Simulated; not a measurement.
# How TaC absorbs and reflects light, part 2 of 2

Aim: the dielectric function of TaC, and the optical constants that follow from it. The cell comes from an older database entry, whose edges can differ from later determinations, mostly by under a per cent.

DFT, PBE, plane-wave PAW, default files, scalar-relativistic, independent-particle optical response without local fields.

So far. Step 2 (Ground state and bands): There are states at the Fermi level within the smearing, so the occupations stay smeared and the carriers get a Drude term. The cell is left with a pressure of 6.9 GPa, as it stands unrelaxed at this level.

The database entry behind the starting cell differs from later determinations by our own check (0.1 to 0.3 % short, probably kX units), so it need not match the best structure at ambient conditions.

**3. Spectrum**

The spectrum is a sum over vertical transitions between filled and empty bands at the fixed density, so many empty bands are needed.

This step: DFT, PBE, plane-wave PAW, default files, scalar-relativistic, independent-particle optical response without local fields.

The input, input.yaml:

```yaml
crystal:
  lattice:
    - [0.0, 2.223, 2.223]
    - [2.223, 0.0, 2.223]
    - [2.223, 2.223, 0.0]
  atoms:
    - { symbol: Ta, position: [0.0, 0.0, 0.0] }
    - { symbol: C, position: [0.5, 0.5, 0.5] }
kpoints:
  mp_grid: { grid: [11, 11, 11] }
scf:
  occupations: { method: fermi_dirac, width: 0.1 }
hamiltonian:
  xc: pbe
  pseudopotentials: { kind: paw }
output:
  optics:
    e_range: [0, 20]
    de: 0.05
    sigma: 0.1
    drude_damping: 0.2
    nscf_kmesh: { grid: [15, 15, 15] }
    bands: auto
```

Run with:

```console
dft run input.yaml --threads 2 --pin off --max-ram 5120MiB --backend cpu --events-out ev --progress --plain --runs-dir out
```

Numbers of over 12 decimals in the logs are rounded to 6 here.

Log:

```text
[...]
Crystal: 2 atoms, lattice volume = 21.971 Å³
Basis set: ecut = 420 eV, 411 PW (Γ)
Bands: 13, of which v1, the nominal top of the filled ones, is band 9 counted from 1 (8 counted from 0)
Symmetry: 48 space group operations
[...]
k-points: 56 of 1331
[...]
SCF iter   1: F=—  HF=-10184.386630 eV  |F-HF|=—  |Δ(HF+E_count)|=         —  Δρ=1.58e-3  dr2=2.13e-4  ethr=1.77e-3  ⟨swp⟩=5.6  Hψ=8649  notcnv=0  defer=44
automatic band count: the SCF goes on with 17 bands, as 13 were too few: the levels above may hold too much charge
[...]
SCF iter   2: F=—  HF=-10184.386368 eV  |F-HF|=—  |Δ(HF+E_count)|=   2.62e-4  Δρ=1.07e-3  dr2=1.46e-4  ethr=1.25e-6  ⟨swp⟩=2.1  Hψ=1705  notcnv=0  defer=46
[...]
SCF iter   8: F=-10184.386447 eV  HF=-10184.386447 eV  |F-HF|=3.64e-12  |Δ(HF+E_count)|=  1.82e-11  Δρ=9.72e-8  dr2=8.03e-13  ethr=1.00e-12  ⟨swp⟩=5.7  Hψ=2602  notcnv=0
SCF 1 converged in 8 iterations: F = -10184.386447 eV  dr2 = 8.03e-13
[...]
NSCF: frozen V_eff on 120 k-points
output.optics: what the bands over the 41 summed would add to eps1, eps2 and the energy-loss function is held between a lower and an upper bound (3 Lanczos steps). eps1, eps2 and their loss function (loss_summed_bands) are given on every row as the summed bands alone make them. Along an axis, on a row where the two bounds hold the loss function to about 1 % of the greater of itself and 0.5 % of |1/eps|, its cell (loss_completed) is given, with the completed eps1 and eps2 that it is formed of (a cell that is left empty reads nan in the table and null in the record). The two bounds hold it so along every axis on all 400 rows up to 20.000 eV. [rest of the remark cut]
SCF converged after 8 iterations
Free energy (F): -10184.386447 eV
[...]
Internal energy: -10184.365376 eV  (E = F + TS)
E sigma→0 (E₀):  -10184.375912 eV
Entropy (-TS):   -0.021071 eV (-10.535 meV/atom)
Fermi energy:    20.211594 eV
[...]
--- Band table (eV; the first three rows and the last of 56) ---
  k-point 0: bands = [... 5 lower, 18.8193, 18.8193, 18.8193, 19.6556, 19.6556, 19.6556, 20.8328, 20.8328, ... 4 higher]
  k-point 1: bands = [... 5 lower, 17.7570, 18.1814, 18.1814, 19.3351, 19.3351, 20.2373, 22.2549, 22.2549, ... 4 higher]
  k-point 2: bands = [... 5 lower, 16.1401, 16.8647, 16.8647, 19.9085, 19.9085, 20.7723, 24.3398, 24.3398, ... 4 higher]
  k-point 55: bands = [... 5 lower, 14.4617, 15.1547, 15.4214, 21.2537, 22.1801, 24.3125, 25.4816, 26.6998, ... 4 higher]
```

Run time: 18 s. Hardware: 2 threads of Arm Neoverse V2, shared host; peak memory 0.77 GiB.

Numbers from this step:

```
main peak of the optical conductivity above 1 eV, first axis : 8.855 eV
Drude plasma energy, first axis                              : 8.287 eV
bands summed                                                 : 41
spectra valid up to                                          : 56.0356 eV
program's estimate of the k-sum error in Im epsilon          : 0.44 %
electrons in the f-sum                                       : 16.53
```

The Im ε, any direction has structure finer than the step of the table below, so its rows give means over 0.5 eV, whole bins alone (the curve runs from 0.3 to 20 eV). Peaks (eV: height): 4.75: 18.7, 8.85: 12.5, 11.70: 6.72.

Im ε, any direction against photon energy; means over each step:

photon energy (eV), Im ε, any direction and a bar:
```
      1.0         26 ##############################
      1.5         14 ################
      2.0         10 ###########
      2.5          7 #######
      3.0          6 #######
      3.5          7 ########
      4.0         10 ##########
      4.5         16 ###################
      5.0         16 ###################
      5.5         12 ##############
      6.0         10 ############
      6.5          9 ##########
      7.0         10 ###########
      7.5          8 #########
      8.0          6 #######
      8.5          7 ########
      9.0          9 ##########
      9.5          4 ####
     10.0          5 ######
     10.5          5 #####
     11.0          4 ####
     11.5          5 #####
     12.0          5 ######
     12.5          5 ####
     13.0          3 ###
     13.5          3 ##
     14.0          2 #
     14.5          2 #
     15.0          2 #
     15.5          1 #
     16.0          1 
     16.5          1 
     17.0          1 
     17.5          1 
     18.0          1 #
     18.5          1 #
     19.0          1 
     19.5          1
```

The Re ε, any direction by photon energy:

```
photon energy (eV)  Re ε, any direction
               0.5                 -212
               1.0                -50.2
               1.5                -18.8
               2.0                -8.06
               2.5                -1.32
               3.0                 3.47
               3.5                 6.55
               4.0                 9.51
               4.5                 9.30
               5.0               -0.152
               5.5               -0.595
               6.0                -1.08
               6.5              -0.0520
               7.0                0.232
               7.5                -3.01
               8.0               -0.675
               8.5                0.557
               9.0                -5.69
               9.5                -2.32
              10.0               -0.807
              10.5                -2.06
              11.0                -1.57
              11.5                0.734
              12.0                -2.06
              12.5                -3.11
              13.0                -2.80
              13.5                -2.75
              14.0                -2.10
              14.5                -1.86
              15.0                -1.95
              15.5                -1.95
              16.0                -1.43
              16.5               -0.981
              17.0               -0.640
              17.5               -0.384
              18.0               -0.352
              18.5               -0.495
              19.0               -0.799
              19.5               -0.426
              20.0               -0.448
```

Values under 1 per cm are given as 1. The absorption coefficient, any direction by photon energy:

photon energy (eV), log10 absorption coefficient, any direction (1/cm) and a bar from the least value:
```
    0.500        5.9 ##########
    1.000        5.9 #########
    1.500        5.8 ########
    2.000        5.8 #######
    2.500        5.7 ###
    3.000        5.6 
    3.500        5.6 #
    4.000        5.7 #####
    4.500        6.0 ###############
    5.000        6.2 ####################
    5.500        6.1 ####################
    6.000        6.2 ####################
    6.500        6.1 ####################
    7.000        6.2 ######################
    7.500        6.3 ########################
    8.000        6.2 #####################
    8.500        6.2 #####################
    9.000        6.4 ##############################
    9.500        6.3 ########################
   10.000        6.3 ########################
   10.500        6.3 ##########################
   11.000        6.3 ########################
   11.500        6.2 #######################
   12.000        6.4 #############################
   12.500        6.4 ##############################
   13.000        6.4 #############################
   13.500        6.4 #############################
   14.000        6.3 ###########################
   14.500        6.4 ###########################
   15.000        6.4 ############################
   15.500        6.4 ############################
   16.000        6.3 ##########################
   16.500        6.3 ########################
   17.000        6.2 ######################
   17.500        6.2 #####################
   18.000        6.2 #######################
   18.500        6.3 ########################
   19.000        6.3 #########################
   19.500        6.2 #######################
   20.000        6.2 #######################
```

The loss function −Im 1/ε at q → 0, any direction has structure finer than the step of the table below, so its rows give means over 1 eV, whole bins alone (the curve runs from 0.3 to 20 eV). Peaks (eV: height): 2.6: 0.157, 11.2: 0.272, 17.5: 0.856.

The loss function −Im 1/ε at q → 0, any direction by energy loss; means over each step:

energy loss (eV), loss function −Im 1/ε at q → 0, any direction and a bar:
```
        1      0.010 
        2      0.070 ##
        3      0.121 #####
        4      0.055 ##
        5      0.063 ##
        6      0.096 ####
        7      0.101 ####
        8      0.145 ######
        9      0.111 ####
       10      0.180 #######
       11      0.220 #########
       12      0.157 ######
       13      0.169 #######
       14      0.227 #########
       15      0.251 ##########
       16      0.338 ##############
       17      0.712 #############################
       18      0.731 ##############################
       19      0.688 ############################
```

Refractive index n and extinction k against photon energy:

```csv
photon energy (eV),n,k
0.5,3.78,15.1
1.0,1.62,7.27
1.5,1.50,4.59
2.0,1.64,3.28
2.5,1.64,2.00
3.0,2.32,1.38
3.5,2.85,1.25
4.0,3.38,1.38
4.5,3.82,2.30
5.0,2.82,2.84
5.5,2.41,2.53
6.0,2.17,2.40
6.5,2.13,2.14
7.0,2.31,2.25
7.5,1.66,2.40
8.0,1.69,1.88
8.5,1.89,1.74
9.0,1.64,2.89
9.5,1.11,1.89
10.0,1.61,1.84
10.5,1.28,1.92
11.0,1.11,1.67
11.5,1.69,1.45
12.0,1.37,1.98
12.5,1.10,2.08
13.0,0.871,1.89
13.5,0.761,1.82
14.0,0.614,1.57
14.5,0.690,1.53
15.0,0.662,1.55
15.5,0.448,1.47
16.0,0.365,1.25
16.5,0.411,1.07
17.0,0.482,0.934
17.5,0.595,0.859
18.0,0.748,0.954
18.5,0.710,1.000
19.0,0.516,1.03
19.5,0.583,0.875
20.0,0.513,0.843
```

Optical constants at common wavelengths, from n + ik = √ε:

| wavelength (nm) | n | k | R (%) | 1/α |
| --- | --- | --- | --- | --- |
| 800 | 1.51 | 4.396 | 76.4 | 14 nm |
| 633 | 1.65 | 3.332 | 63.6 | 15 nm |
| 532 | 1.49 | 2.424 | 50.7 | 17 nm |
| 405 | 2.39 | 1.354 | 28.3 | 24 nm |
| 308 | 3.41 | 1.399 | 36.3 | 18 nm |
| 248 | 2.82 | 2.844 | 50.3 | 6.9 nm |
| 193 | 2.12 | 2.159 | 41.1 | 7.1 nm |

A polished face would reflect 55 % of daylight and look yellow (CIE x = 0.369, y = 0.384 under D65).

**4. Summary of results**

| Property | Result |
| --- | --- |
| gap on the path | 0 eV |
| main peak of the optical conductivity above 1 eV, first axis | 8.86 eV |
| Drude plasma energy, first axis | 8.29 eV |

At this level (PBE, independent particles) TaC is a metal with a Drude plasma energy of 8.3 eV; it reflects 55 % at 550 nm. Along x the bare Drude plasma energy is 8.3 eV; Re ε first rises through zero at 2.61 eV, far lower, because interband transitions screen the carriers. Im ε is 6.4 there, so the loss peak at that energy is weak. A polished face would reflect 55 % of daylight and look yellow (CIE x = 0.369, y = 0.384 under D65). In the base run ε includes the program's bounded estimate of what the bands above those summed add. The carriers' damping of 0.2 eV is typed, not computed; at 0.8 eV the carriers give 73 % of Im ε along the first axis; the rest comes from the sum over bands, which at low energy also holds close bands and the noise of the mesh. Spin-orbit coupling is left out although heavy atoms are present. The Fermi-Dirac width of 0.1 eV acts as an electron temperature of 1200 K in the carriers' term.

[Logs are printed without paths, hosts, clocks, repeated set-up lines and the standing remarks that a program may print on its own settings, such as how far it seeks lower states.]

[Hosts, paths, dates, database ids (printed as entryN), source tags and the programs' standing remarks are cut or masked in the printed files.]
